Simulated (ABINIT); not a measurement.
# How slowly RPA converges: Sr2MgWO6 (Fm-3m), part 2 of 2

Wanted: RPA correlation energy of Sr2MgWO6 (Fm-3m), with cost.

ABINIT 10.8.3; LDA and many-body steps on it, plane waves.

So far. Step 2 (Empty states on the mesh, 2×2×2 mesh, 468 bands): On this mesh the gap is 2.654 eV. Step 3 (RPA energy: 2×2×2 mesh, 103 bands, screening to 43.5 eV): Local fields lower ε∞ by 17 %. On a Γ-centred mesh this coarse the value itself is usually too large, while a short band sum pulls it down.

## (5) RPA energy: 2×2×2 mesh, 290 bands, screening to 108.8 eV

Level of this step: RPA screening on LDA, plane waves, norm-conserving pseudopotentials (ABINIT).

Contents of run.abi:

```
acell 3*1.0 Angstrom
rprim 
  0.000000000000 4.014636000000 4.014636000000
  4.014636000000 0.000000000000 4.014636000000
  4.014636000000 4.014636000000 0.000000000000
ntypat 4
znucl 38 12 74 8
natom 10
typat 1 1 2 3 4 4 4 4 4 4
xred 
  0.250000000000 0.250000000000 0.250000000000
  0.750000000000 0.750000000000 0.750000000000
  0.500000000000 0.500000000000 0.500000000000
  0.000000000000 -0.000000000000 0.000000000000
  0.757321000000 0.242679000000 0.757321000000
  0.242679000000 0.242679000000 0.757321000000
  0.757321000000 0.757321000000 0.242679000000
  0.757321000000 0.242679000000 0.242679000000
  0.242679000000 0.757321000000 0.242679000000
  0.242679000000 0.757321000000 0.757321000000
pp_dirpath "pseudos"
pseudos "Sr.upf, Mg.upf, W.upf, O.upf"
ecut 38
ngkpt 2 2 2
nshiftk 1
shiftk 0 0 0
kptopt 1
chksymbreak 0
istwfk *1
occopt 1
irdwfk 1
optdriver 3
nband 290
ecuteps 4
inclvkb 2
awtr 1
symchi 1
gwcalctyp 1
nfreqre 0
nfreqim 8
gwrpacorr 1
indata_prefix "in"
outdata_prefix "out"
tmpdata_prefix "tmp"
```

Run with:

```console
OMP_NUM_THREADS=1 mpirun -n 4 abinit run.abi > log
```

Numbers of over 12 decimals in the logs are rounded to 6 here.

Log:

```text
.Version 10.8.3 of ABINIT. v10.8.2 released Aug 2026.

 Symmetries : space group Fm -3 m (#225); Bravais cF (face-center cubic)
[... echo of the input left out ...]
== DATASET  1 ==================================================================
-   mpi_nproc: 4, omp_nthreads: 1 (-1 if OMP is not activated)

--- !DatasetInfo
iteration_state: {dtset: 1, }
dimensions: {natom: 10, nkpt: 3, mband: 290, nsppol: 1, nspinor: 1, nspden: 1, mpw: 9841, }
cutoff_energies: {ecut:  38.0, pawecutdg:  -1.0, }
[...]
[... chi0 elements left out ...]
  [... further frequencies ...]

 For q-point:  0.000010 0.000020 0.000030
  dielectric constant =   5.1438
  dielectric constant without local fields =   6.2927

  Average fulfillment of the sum rule on Im[epsilon] for q-point    1 :     72.83  [%]
[... wings left out ...]
  q-point number  2        q = ( 0.500000, 0.000000, 0.000000) [r.l.u.]
--------------------------------------------------------------------------------
[... chi0 elements left out ...]
  [... further frequencies ...]

  Average fulfillment of the sum rule on Im[epsilon] for q-point    2 :     76.57  [%]

 [... 1 further q-points ...]
```

Elapsed: 2.5 min, on 4 MPI ranks of Arm Neoverse V1, shared host; peak memory 2.6 GiB.

This step gave:

```yaml
eps_infinity_with_local_fields_on_this_mesh_along_the_program_s_q_direction: 5.144
the_same_without_local_fields: 6.293
plasma_frequency: 29.20 eV
plane_waves_in_the_screening_matrix: 331
rpa_correlation_energy: -70.9724 eV
```

## (6) RPA energy: 2×2×2 mesh, 426 bands, screening to 144.2 eV

Changes to run.abi since step 5:

```diff
@@ -32,4 +32,4 @@
 optdriver 3
-nband 290
-ecuteps 4
+nband 426
+ecuteps 5.3
 inclvkb 2
```

Log:

```text
.Version 10.8.3 of ABINIT. v10.8.2 released Aug 2026.

 Symmetries : space group Fm -3 m (#225); Bravais cF (face-center cubic)
[... echo of the input left out ...]
== DATASET  1 ==================================================================
-   mpi_nproc: 4, omp_nthreads: 1 (-1 if OMP is not activated)

--- !DatasetInfo
iteration_state: {dtset: 1, }
dimensions: {natom: 10, nkpt: 3, mband: 426, nsppol: 1, nspinor: 1, nspden: 1, mpw: 9841, }
cutoff_energies: {ecut:  38.0, pawecutdg:  -1.0, }
[...]
[... chi0 elements left out ...]
  [... further frequencies ...]

 For q-point:  0.000010 0.000020 0.000030
  dielectric constant =   5.1398
  dielectric constant without local fields =   6.2963

  Average fulfillment of the sum rule on Im[epsilon] for q-point    1 :     80.66  [%]
[... wings left out ...]
  q-point number  2        q = ( 0.500000, 0.000000, 0.000000) [r.l.u.]
--------------------------------------------------------------------------------
[... chi0 elements left out ...]
  [... further frequencies ...]

  Average fulfillment of the sum rule on Im[epsilon] for q-point    2 :     83.49  [%]

 [... 1 further q-points ...]
```

The job ended after 5.5 min (4 MPI ranks; peak memory 3.8 GiB).

This step gave:

* ε∞ with local fields, on this mesh, along the program's q direction: 5.140
* the same without local fields: 6.296
* plasma frequency: 29.20 eV
* plane waves in the screening matrix: 531
* RPA correlation energy: -84.8795 eV

## (7) RPA energy: 2×2×2 mesh, 176 bands, screening to 136.1 eV, 4 frequencies

Changes to run.abi since step 6:

```diff
@@ -32,4 +32,4 @@
 optdriver 3
-nband 426
-ecuteps 5.3
+nband 176
+ecuteps 5
 inclvkb 2
@@ -39,3 +39,3 @@
 nfreqre 0
-nfreqim 8
+nfreqim 4
 gwrpacorr 1
```

Log:

```text
.Version 10.8.3 of ABINIT. v10.8.2 released Aug 2026.

 Symmetries : space group Fm -3 m (#225); Bravais cF (face-center cubic)
[... echo of the input left out ...]
== DATASET  1 ==================================================================
-   mpi_nproc: 4, omp_nthreads: 1 (-1 if OMP is not activated)

--- !DatasetInfo
iteration_state: {dtset: 1, }
dimensions: {natom: 10, nkpt: 3, mband: 176, nsppol: 1, nspinor: 1, nspden: 1, mpw: 9841, }
cutoff_energies: {ecut:  38.0, pawecutdg:  -1.0, }
[...]
[... chi0 elements left out ...]
  [... further frequencies ...]

 For q-point:  0.000010 0.000020 0.000030
  dielectric constant =   5.1255
  dielectric constant without local fields =   6.2785

  Average fulfillment of the sum rule on Im[epsilon] for q-point    1 :     56.92  [%]
[... wings left out ...]
  q-point number  2        q = ( 0.500000, 0.000000, 0.000000) [r.l.u.]
--------------------------------------------------------------------------------
[... chi0 elements left out ...]
  [... further frequencies ...]

  Average fulfillment of the sum rule on Im[epsilon] for q-point    2 :     62.66  [%]

 [... 1 further q-points ...]
```

Run time: 91 s. Hardware: 4 MPI ranks; peak memory 2.6 GiB.

Numbers from this step:

| Item | Value |
| --- | --- |
| ε∞ with local fields, on this mesh, along the program's q direction | 5.125 |
| the same without local fields | 6.279 |
| plasma frequency | 29.20 eV |
| plane waves in the screening matrix | 459 |
| RPA correlation energy | -60.9595 eV |

## (8) The rungs together

Times are wall times on 4 MPI ranks of Arm Neoverse V1, shared host, good to a factor of about two.

```tsv
bands	cutoff (eV)	plane waves	frequencies	E_c (eV/atom)	time
103	43.5	65	8	-2.736	32 s
176	70.7	169	8	-5.109	69 s
290	108.8	331	8	-7.097	2.5 min
426	144.2	531	8	-8.488	5.5 min
176	136.1	459	4	-6.096	91 s
```

## (9) Results

```
2×2×2 mesh, 103 bands, screening to 43.5 eV  : -2.736 eV/atom
2×2×2 mesh, 176 bands, screening to 70.7 eV  : -5.109 eV/atom
2×2×2 mesh, 290 bands, screening to 108.8 eV : -7.097 eV/atom
2×2×2 mesh, 426 bands, screening to 144.2 eV : -8.488 eV/atom
limit by the two highest rungs               : -11.13 eV/atom
```

In words: Rows off the diagonal of bands and cutoff are checks and stay out of the ladder. The energy is still falling: −1.391 eV/atom over the last rung. A line in cutoff^(−3/2) puts the limit near -11.13 eV/atom, 31 % beyond the top rung; the pair below gives -9.28, so the estimate is rough. The value holds the valence electrons of these pseudopotentials alone, on one mesh; differences between structures converge far faster than the total.

[Paths, hosts, dates, memory and timing lines, banners, echoed tables and standing remarks are left out of the program output.]

[Logs are printed without paths, hosts, clocks, repeated set-up lines and the standing remarks that a program may print on its own settings, such as how far it seeks lower states.]

[Runs of the session that timed out or met a known fault of the program may be left out.]

[Hosts, paths, dates, database ids (printed as entryN), source tags and the programs' standing remarks are cut or masked in the printed files.]

[G0W0 gaps are taken among the corrected bands and points alone; a level outside them can change the order at an edge.]

[Where the unnamed code stands beside ABINIT at settings called matched, ABINIT's density can come from a denser mesh and the files from another edition; pairs whose starting gaps differed by over 0.03 eV were left out, so agreement reads better than it is.]
